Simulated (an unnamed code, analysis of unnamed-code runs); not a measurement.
# SrAl2S4 (Cccm): the host for defect calculations

Aim: the runs on the perfect crystal SrAl2S4 (Cccm) that a defect calculation needs first.

Calculated with the unnamed code; plane-wave PAW DFT, LDA; relaxation of the host's cell and atoms, in the first sound run; inputs show where later runs differ.

Most raw output is cut from this account.

## Step 1: Set-up

The structure is orthorhombic, space group Cccm (No. 66). Conventional cell: a = 5.931 Å, b = 10.546 Å, c = 10.587 Å, α = 90.00°, β = 90.00°, γ = 90.00°. Sr has 8 S at 3.13 to 3.17 Å nearest. Nearest to Al lie 4 S at 2.24 to 2.28 Å. Nearest to S lie 2 Al at 2.24 to 2.28 Å and 2 Sr at 3.13 Å. Nearest to S lie 2 Al at 2.26 Å and 2 Sr at 3.17 Å. Farther neighbours and most contacts between anions are not listed.

## Step 2: Host cell relaxation

Cell and atoms are relaxed together, until forces and stress fall under their thresholds.

Input file cell/input.yaml:

```yaml
crystal:
  lattice:
    - [2.9654553, -5.2730813, 0.0]
    - [2.9654553, 5.2730813, 0.0]
    - [0.0, 0.0, 10.5868892]
  atoms:
    - { symbol: Sr, position: [0.5, 0.5, 0.25] }
    - { symbol: Sr, position: [0.5, 0.5, 0.75] }
    - { symbol: Al, position: [0.76168998, 0.24042038, 0.0] }
    - { symbol: Al, position: [0.23831002, 0.75957962, 0.0] }
    - { symbol: Al, position: [0.75957962, 0.23831002, 0.5] }
    - { symbol: Al, position: [0.24042038, 0.76168998, 0.5] }
    - { symbol: S, position: [0.35508661, 0.17671087, 0.0] }
    - { symbol: S, position: [0.64491339, 0.82328913, 0.0] }
    - { symbol: S, position: [0.82328913, 0.64491339, 0.5] }
    - { symbol: S, position: [0.17671087, 0.35508661, 0.5] }
    - { symbol: S, position: [0.5, 0.0, 0.33887096] }
    - { symbol: S, position: [0.0, 0.5, 0.16112904] }
    - { symbol: S, position: [0.5, 0.0, 0.66112904] }
    - { symbol: S, position: [0.0, 0.5, 0.83887096] }
basis:
  ecutwfc: 420
  xc_grid: 2
hamiltonian:
  xc: lda
kpoints:
  mp_grid: { grid: [6, 6, 3] }
scf:
  occupations: { method: fixed }
  max_iter: 100
relax:
  f_tol: 0.005
  max_steps: 60
  cell: {}
output:
  forces: true
  stress: true
checkpoint:
  write: "../cell.run"
  compress: false
  write_wavefunctions: false
  write_every: 100000
```

Command:

```console
dft run input.yaml --threads 4 --pin off --max-ram 7536MiB --backend cpu --events-out ev --progress --plain --runs-dir out
```

Elapsed: 20 s, on 4 threads of Intel Xeon 6975P-C (Granite Rapids), shared host; peak memory 0.97 GiB; 76 s of CPU time.

Relaxation path:

| step | energy less that of the first step (eV) | largest force component (eV/Å) | pressure (GPa) | volume (Å³) |
| --- | --- | --- | --- | --- |
| 1 | 0.0000 | 0.1676 | -2.34 | 331.10 |
| 2 | -0.1279 | 0.2679 | 1.43 | 296.29 |
| 3 | -0.2173 | 0.0218 | -0.26 | 309.68 |
| 4 | -0.2190 | 0.0173 | -0.04 | 308.07 |
| 5 | -0.2192 | 0.0124 | 0.01 | 307.85 |
| 6 | -0.2192 | 0.0014 | 0.00 | 307.93 |
| 7* | -0.2174 | 0.0012 | -0.01 | 307.93 |

Relaxation steps marked * repeat the geometry before them on a plane-wave basis chosen anew for their cell, so energy and pressure can jump there.

The run keeps the 8 symmetry operations that it works with, so distortions that break them were not tested.

| conventional cell, symmetrised | before | after | change |
| --- | --- | --- | --- |
| a (Å) | 5.931 | 5.874 | -1.0 % |
| b (Å) | 10.546 | 10.211 | -3.2 % |
| c (Å) | 10.587 | 10.268 | -3.0 % |
| volume (Å³/atom) | 23.65 | 21.99 | -7.0 % |

The atoms that moved most (Å, as changes of fractional coordinates times the final cell):

| atom | dx | dy | dz | length |
| --- | --- | --- | --- | --- |
| S13 | 0.000 | 0.000 | 0.056 | 0.056 |
| S14 | 0.000 | 0.000 | -0.056 | 0.056 |
| S11 | 0.000 | 0.000 | -0.056 | 0.056 |
| S12 | 0.000 | 0.000 | 0.056 | 0.056 |
| S7 | 0.009 | 0.055 | 0.000 | 0.056 |
| S10 | 0.009 | -0.055 | 0.000 | 0.056 |
| S9 | -0.009 | 0.055 | 0.000 | 0.056 |
| S8 | -0.009 | -0.055 | 0.000 | 0.056 |

This step gave:

| Item | Value |
| --- | --- |
| pressure | -0.01268 GPa |

The relaxation ends with a largest force component of 0.0012 eV/Å and a pressure of -0.01 GPa.

## Step 3: Primitive cell on a dense mesh

A dense mesh gives the host's converged energy, against which the supercell's sampling is tested.

This step: plane-wave PAW DFT, LDA; single point of the host's primitive cell on a dense mesh (unnamed code).

Input file dense/input.yaml:

```yaml
crystal:
  lattice:
    - [2.9368291447, -5.1055103776, 0.0]
    - [2.9368291447, 5.1055103776, 0.0]
    - [0.0, 0.0, 10.2684208001]
  atoms:
    - { symbol: Sr, position: [0.5, 0.5, 0.25] }
    - { symbol: Sr, position: [0.5, 0.5, 0.75] }
    - { symbol: Al, position: [0.7633470908, 0.2392925612, 0.0] }
    - { symbol: Al, position: [0.2366529092, 0.7607074388, 0.0] }
    - { symbol: Al, position: [0.7607074388, 0.2366529092, 0.5] }
    - { symbol: Al, position: [0.2392925612, 0.7633470908, 0.5] }
    - { symbol: S, position: [0.3512741312, 0.1836644253, 0.0] }
    - { symbol: S, position: [0.6487258688, 0.8163355747, 0.0] }
    - { symbol: S, position: [0.8163355747, 0.6487258688, 0.5] }
    - { symbol: S, position: [0.1836644253, 0.3512741312, 0.5] }
    - { symbol: S, position: [0.5, 0.0, 0.3333962023] }
    - { symbol: S, position: [0.0, 0.5, 0.1666037977] }
    - { symbol: S, position: [0.5, 0.0, 0.6666037977] }
    - { symbol: S, position: [0.0, 0.5, 0.8333962023] }
basis:
  ecutwfc: 420
  xc_grid: 2
hamiltonian:
  xc: lda
kpoints:
  mp_grid: { grid: [6, 6, 3] }
scf:
  occupations: { method: fermi_dirac, width: 0.01 }
  max_iter: 80
```

The job ended after 3.1 s (4 threads; peak memory 0.9 GiB).

## Step 4: Self-consistent run

This step: plane-wave PAW DFT, LDA; single point of the defect-free supercell, a test of its k-points (unnamed code).

System of this step: SrAl2S4 (Cccm). The cell holds 56 atoms: 8 Sr, 16 Al and 32 S. Cell: a = 14.481 Å, b = 11.830 Å, c = 11.780 Å, α = 75.7°, β = 52.3°, γ = 52.0°.

Input file pristine.sampling/input.yaml:

```yaml
crystal:
  lattice:
    - [0.0, 10.2110207552, 10.2684208001]
    - [5.8736582894, 0.0, 10.2684208001]
    - [5.8736582894, 10.2110207552, 0.0]
  atoms:
    - { symbol: Sr, position: [0.375, 0.875, 0.125] }
    - { symbol: Sr, position: [0.375, 0.875, 0.625] }
    - { symbol: Sr, position: [0.875, 0.375, 0.125] }
    - { symbol: Sr, position: [0.875, 0.375, 0.625] }
    - { symbol: Sr, position: [0.125, 0.625, 0.375] }
    - { symbol: Sr, position: [0.125, 0.625, 0.875] }
    - { symbol: Sr, position: [0.625, 0.125, 0.375] }
    - { symbol: Sr, position: [0.625, 0.125, 0.875] }
[... 44 atom lines left out ...]
    - { symbol: S, position: [0.4166981011, 0.4166981011, 0.3333018989] }
    - { symbol: S, position: [0.4166981011, 0.4166981011, 0.8333018989] }
    - { symbol: S, position: [0.9166981011, 0.9166981011, 0.3333018989] }
    - { symbol: S, position: [0.9166981011, 0.9166981011, 0.8333018989] }
basis:
  ecutwfc: 420
  xc_grid: 2
hamiltonian:
  xc: lda
kpoints:
  mp_grid: { grid: [1, 1, 1] }
scf:
  occupations: { method: fermi_dirac, width: 0.01 }
  max_iter: 80
```

Run time: 2.8 s. Hardware: 4 threads; peak memory 1.1 GiB; 9.8 s of CPU time.

This step gave:

```yaml
energy_over_dense_mesh: 0.005159 eV/atom
```

## Step 5: Defect free supercell relaxed from its symmetric sites

This cell, the one that will hold the defects, is built from the relaxed host. Its coarser k-points can move the atoms a little, so it is relaxed from the symmetric sites, as the reference for the test of stability.

This step: plane-wave PAW DFT, LDA; relaxation of the defect-free supercell from its symmetric sites (unnamed code).

pristine.symmetric/input.yaml, as its differences from pristine.sampling/input.yaml of step 4:

```diff
@@ -72 +72,12 @@
   max_iter: 80
+output:
+  forces: true
+relax:
+  f_tol: 0.01
+  max_steps: 60
+  escape_saddle: false
+checkpoint:
+  write: "../pristine.symmetric.run"
+  compress: false
+  write_wavefunctions: false
+  write_every: 100000
```

It took 5 s on 4 threads; peak memory 1.1 GiB.

Hardly anything moved in the relaxation; the energy changed by under 0.2 meV an atom.

## Step 6: Defect free supercell relaxed from displaced atoms

This step: plane-wave PAW DFT, LDA; relaxation of the defect-free supercell from random displacements, a test of the host's stability (unnamed code).

pristine.rattled/input.yaml, as its differences from pristine.symmetric/input.yaml of step 5:

```diff
@@ -76,6 +76,6 @@
   f_tol: 0.01
-  max_steps: 60
-  escape_saddle: false
+  max_steps: 120
+  random_displacement: { amplitude: 0.08, seed: 57 }
 checkpoint:
-  write: "../pristine.symmetric.run"
+  write: "../pristine.rattled.run"
   compress: false
```

Elapsed: 12 s, on 4 threads; peak memory 1.2 GiB.

The steps of the relaxation:

| step | energy less that of the first step (eV) | largest force component (eV/Å) |
| --- | --- | --- |
| 1 | 0.0000 | 1.5191 |
| 2 | -0.9452 | 0.5522 |
| 3 | -1.2559 | 0.0673 |
| 4 | -1.2600 | 0.0041 |
| 5 | -1.2600 | 0.0041 |

The relaxation ends 23 meV an atom lower than the displaced start, with a largest force component of 0.0041 eV/Å.

## Step 7: Outcome

```yaml
primitive_cell_vectors_lengths: 5.890, 5.890, 10.268 Å
supercell_relaxed_in_its_symmetry_less_the_displaced_and_relaxed_one: 0.000 eV
energy_an_atom_at_the_zone_centre_alone_less_that_on_the_dense_mesh: 0.005 eV
```

**Reading.** Step 2: The cell shrank by 7.0 % in volume. Step 2: From the first step to the last the energy fell by 0.217 eV, across changes of basis, and the largest move was 0.06 Å (S13 and 7 other atoms alike). Step 6: The energy fell by 1.260 eV from the randomly displaced start; the atoms end within 0.005 Å of the sites as typed, once the mean shift is taken out. The displaced cell ends within 0.01 eV of the symmetric one relaxed in its symmetry, so no lower structure shows in this supercell. All at zero temperature.

[Logs are printed without paths, hosts, clocks, repeated set-up lines and the standing remarks that a program may print on its own settings, such as how far it seeks lower states.]

[Hosts, paths, dates, database ids (printed as entryN), source tags and the programs' standing remarks are cut or masked in the printed files.]

[Runs of the host that timed out are not shown.]

[For some hosts the program warned that the k-mesh of the response run may be too coarse for force constants and the static dielectric constant; such warnings are not always shown.]
